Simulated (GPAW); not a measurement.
## Energy-loss spectra of GaSb at finite momentum

What would EELS show for GaSb at finite q? The cell comes from an older database entry, whose edges can differ from later determinations, mostly by under a per cent.

Calculated with GPAW 26.7.0; DFT, PBE, plane-wave PAW (GPAW data sets), scalar-relativistic, RPA, finite momentum transfer.

The database entry behind the starting cell differs from later determinations by our own check (about 0.4 % long), so it need not match the best structure at ambient conditions.

**1. The starting structure**

It takes space group F-43m (No. 216, cubic). The conventional cell has a = 6.118 Å, b = 6.118 Å, c = 6.118 Å, α = 90.00°, β = 90.00°, γ = 90.00°. Nearest to Sb lie 4 Ga at 2.65 Å. Ga has 4 Sb at 2.65 Å nearest. Farther neighbours are not listed.

Coordinates:

```
Sb Ga
1.0
     0.00000    3.05900    3.05900
     3.05900    0.00000    3.05900
     3.05900    3.05900    0.00000
Sb Ga
1 1
Direct
  0.75000 0.75000 0.75000
  0.00000 0.00000 0.00000
```

**2. Ground state**

The self-consistent density comes first; it also tells whether there is a gap, which decides the occupations and the need for a Drude term.

This step: DFT, PBE, plane-wave PAW (GPAW data sets), scalar-relativistic, ground state (GPAW 26.7.0).

gs.py reads:

```python
from ase import Atoms
from ase.dft.bandgap import bandgap
from gpaw import GPAW, PW, FermiDirac

atoms = Atoms(['Sb', 'Ga'],
              cell=[[0.000000000000, 3.059000000000, 3.059000000000],
                    [3.059000000000, 0.000000000000, 3.059000000000],
                    [3.059000000000, 3.059000000000, 0.000000000000]],
              scaled_positions=[[0.750000000000, 0.750000000000, 0.750000000000],
                                [0.000000000000, 0.000000000000, 0.000000000000]],
              pbc=[True, True, True])
atoms.calc = GPAW(mode=PW(450), xc='PBE', kpts={'size': (6, 6, 6), 'gamma': True},
                  occupations=FermiDirac(0.05), maxiter=150, txt='gs.txt')
print('energy (eV)', atoms.get_potential_energy())
print('Fermi level (eV)', atoms.calc.get_fermi_level())
print('valence electrons', atoms.calc.get_number_of_electrons())
print('gap (eV)', bandgap(atoms.calc, output=None)[0])
print('direct gap (eV)', bandgap(atoms.calc, direct=True, output=None)[0])
atoms.calc.write('gs.gpw')
```

On the command line:

```bash
> OMP_NUM_THREADS=1 python gs.py
```

Numbers of over 12 decimals in the logs are rounded to 6 here.

Log:

```text
__  _  _
 | _ |_)|_||  |
 |__||  | ||/\| - 26.7.0

Versions:
  Python: 3.12.14
  ASE:    3.29.0
  Numpy:  2.5.5
  Scipy:  1.18.1
  Libxc:  7.0.0

Input parameters:
  mode=PW(ecut=450.000000),
  kpts=MonkhorstPack(size=(6, 6, 6), gamma=True),
  maxiter=150,
  occupations=Occupations(name='fermi-dirac', width=0.05, fixmagmom=False),
  xc=XC(name='PBE')

Diagonalizing LCAO Hamiltonian
Converting LCAO to pw mode

[...]
|          1 |       -23.849 |     2.000 |
|          2 |       -23.849 |     2.000 |
[...]
|         11 |         7.701 |     0.000 |
|         12 |         7.701 |     0.000 |

Gap: 0.089 eV
Transition (v -> c):
  (s=0, k=0, n=8, [0.00, 0.00, 0.00]) -> (s=0, k=0, n=9, [0.00, 0.00, 0.00])
No difference between direct/indirect transitions

--- standard output ---
energy (eV) -7.579275
Fermi level (eV) 4.970558
valence electrons 18.0
gap (eV) 0.088631
direct gap (eV) 0.088631
[key lines of the parts left out:]
Converged in 9 steps
Free energy:      -7.579748
dipole moment: (-11.037034, -11.037034, -11.037034)  # |e|*Ang
```

The job ended after 4.1 s (1 thread of AMD EPYC 9R45, shared host; peak memory 0.15 GiB).

Read-outs, printed or worked out from the files:

| Property | Result |
| --- | --- |
| energy | -7.579 eV |
| Fermi energy | 4.971 eV |
| electrons | 18 |

The gap, 0.09 eV, is so small that the occupations stay smeared.

**3. Bands for the response**

At the fixed density, many empty bands are solved on the mesh of the response, since the spectrum sums over them.

This step: DFT, PBE, plane-wave PAW (GPAW data sets), scalar-relativistic, bands at fixed density (GPAW 26.7.0).

nscf.py reads:

```python
from ase.dft.bandgap import bandgap
from gpaw import GPAW, FermiDirac

calc = GPAW('gs.gpw').fixed_density(kpts={'size': (12, 12, 12), 'gamma': True}, nbands=44, convergence={'bands': 38},
                                    occupations=FermiDirac(0.05), txt='nscf.txt')
print('gap (eV)', bandgap(calc, output=None)[0])
print('direct gap (eV)', bandgap(calc, direct=True, output=None)[0])
print('top band over the Fermi level (eV)', min(calc.get_eigenvalues(kpt=k)[37] for k in range(len(calc.get_ibz_k_points()))) - calc.get_fermi_level())
calc.write('full.gpw', mode='all')
```

On the command line:

```bash
> OMP_NUM_THREADS=1 python nscf.py
```

Log:

```text
Diagonalizing LCAO Hamiltonian
Converting LCAO to pw mode
convergence criteria:
- Maximum integral of absolute [eigenst]ate change: 4e-08 eV^2 / valence electron
maximum number of iterations: 150

SCF iterations
|iter     |      energy | eigst |  dens |
|iter:   1||             | +3.64 |       |
|iter:   2||             | +2.27 |       |
|iter:   3||             | +1.37 |       |
[...]
|iter:  14||             | -6.63 |       |
|iter:  15||             | -7.20 |       |
|iter:  16||             | -7.64c|       |
SCF steps: 16
  __  _  _
 | _ |_)|_||  |
 |__||  | ||/\| - 26.7.0

Versions:
  Python: 3.12.14
  ASE:    3.29.0
  Numpy:  2.5.5
  Scipy:  1.18.1
  Libxc:  7.0.0

Input parameters:
  mode=PW(ecut=450.000000),
  convergence={'bands': 38},
  gpts=array([24, 24, 24]),
  kpts=MonkhorstPack(size=(12, 12, 12), gamma=True),
  maxiter=150,
  nbands=44,
  occupations=Occupations(name='fermi-dirac', width=0.05, fixmagmom=False),
  parallel={},
  xc=XC(name='PBE')

--- standard output ---
gap (eV) 0.088631
direct gap (eV) 0.088631
top band over the Fermi level (eV) 28.272496
```

Elapsed: 53 s, on 1 thread; peak memory 0.23 GiB.

**4. Loss at finite momentum**

At finite momentum transfer the loss function −Im 1/ε shows plasmons and single-particle transitions.

This step: DFT, PBE, plane-wave PAW (GPAW data sets), scalar-relativistic, RPA, finite momentum transfer (GPAW 26.7.0).

eels.py reads:

```python
import numpy as np
from gpaw.response.df import DielectricFunction

df = DielectricFunction('full.gpw', frequencies={'type': 'nonlinear', 'domega0': 0.03, 'omega2': 8},
                        ecut=50,
                        eta=0.2,
                        nbands=38,
                        txt='df.txt')
for i, q_c in enumerate([[0.0000000000, 0.0833333333, 0.0000000000], [0.0000000000, 0.1666666667, 0.0000000000], [0.0000000000, 0.3333333333, 0.0000000000], [0.0000000000, 0.5000000000, 0.0000000000]]):
    df.get_eels_spectrum(xc='RPA', q_c=np.array(q_c), filename=f'eels_{i}.csv')
```

On the command line:

```bash
> OMP_NUM_THREADS=1 python eels.py
```

Log:

```text
Using integrator: PointIntegrator
NonLinearFrequencyDescriptor(from 0.000 to 60.499 eV, 489 points)
Nonperiodic BCs:  [False False False]
Using integrator: PointIntegrator
NonLinearFrequencyDescriptor(from 0.000 to 60.499 eV, 489 points)
Nonperiodic BCs:  [False False False]
Using integrator: PointIntegrator

Calculating chi0 body with:
    Ground state adapter containing:
    Number of spins: 1
    Number of kpoints: 1728
    Number of irreducible kpoints: 72
    Number of completely occupied states: 6
    Number of partially occupied states: 10

    Linear response parametrization:
    q_c: [0.0, 0.0833333333, 0.0]
    Number of frequency points: 489
    Planewave cutoff: 50.0
    Number of bands: 38
    Number of planewaves: 58
    Broadening (eta): 0.2

Integrating chi0 body.

Symmetries of q_c:
    Direct symmetries (Uq -> q): 6
    Indirect symmetries (TUq -> q): 0
In total 6 allowed symmetries.

364 groups of equivalent kpoints. 78.935185% reduction.

Integral kind: spectral function
```

It took 54 s on 1 thread; peak memory 0.31 GiB.

This step gave:

```
centre of weight of the strongest loss peak in the window : 14.94 eV
```

The momentum lies along (0.58, -0.58, 0.58); shown as far as the bands summed reach, 28 eV; sum at mesh points, not converged in k. The loss function −Im 1/ε(q,E) by energy loss; read off at these points:

```csv
energy loss (eV),q = 0.15 Å⁻¹,q = 0.30 Å⁻¹,q = 0.59 Å⁻¹,q = 0.89 Å⁻¹
0.0,0,0,0,0
1.0,0.00701,0.00412,0.00337,0.00287
2.0,0.0272,0.0158,0.00863,0.00681
3.0,0.0510,0.0455,0.0254,0.0230
4.0,0.0585,0.0641,0.0522,0.0493
5.0,0.101,0.0878,0.0851,0.0958
6.0,0.123,0.125,0.109,0.0985
7.0,0.206,0.166,0.151,0.128
8.0,0.249,0.266,0.187,0.164
9.0,0.343,0.303,0.287,0.210
10.0,0.424,0.413,0.360,0.276
11.0,0.683,0.628,0.481,0.312
12.0,1.13,0.956,0.591,0.427
13.0,1.74,1.50,0.880,0.541
14.0,2.92,2.60,1.47,0.848
14.7,3.26,3.02,1.92,1.10
15.0,3.22,3.23,2.19,1.19
15.1,3.19,3.27,2.30,1.18
16.0,2.89,3.03,2.68,1.30
17.0,1.63,1.75,2.28,1.53
18.0,0.947,1.06,1.75,1.79
18.9,0.660,0.759,1.18,1.91
19.0,0.631,0.722,1.14,1.90
20.0,0.442,0.482,0.757,1.66
21.0,0.304,0.352,0.564,1.09
22.0,0.251,0.268,0.381,0.704
23.0,0.185,0.198,0.275,0.443
24.0,0.143,0.152,0.192,0.287
25.0,0.125,0.128,0.131,0.206
26.0,0.0842,0.0857,0.0973,0.151
27.0,0.0550,0.0564,0.0756,0.112
28.0,0.0458,0.0468,0.0580,0.0801
```

The loss function −Im 1/ε(q,E) (q = 0.15 Å⁻¹) has its highest peak at 14.7 eV.

**5. Results**

```yaml
centre_of_weight_of_the_strongest_loss_peak_in_the_window: 14.9 eV
```

What this shows: At q = 0.15 Å⁻¹ the loss function has distinct maxima near 14.7 eV. Heights and fine structure depend on the k-mesh and the broadening typed. Spin-orbit coupling is left out although heavy atoms are present. The window ends at 28 eV, and stronger loss can lie above it. 

[Machine, clock and banner lines and Python warnings are left out of the logs.]

[Logs are printed without paths, hosts, clocks, repeated set-up lines and the standing remarks that a program may print on its own settings, such as how far it seeks lower states.]

[Hosts, paths, dates, database ids (printed as entryN), source tags and the programs' standing remarks are cut or masked in the printed files.]
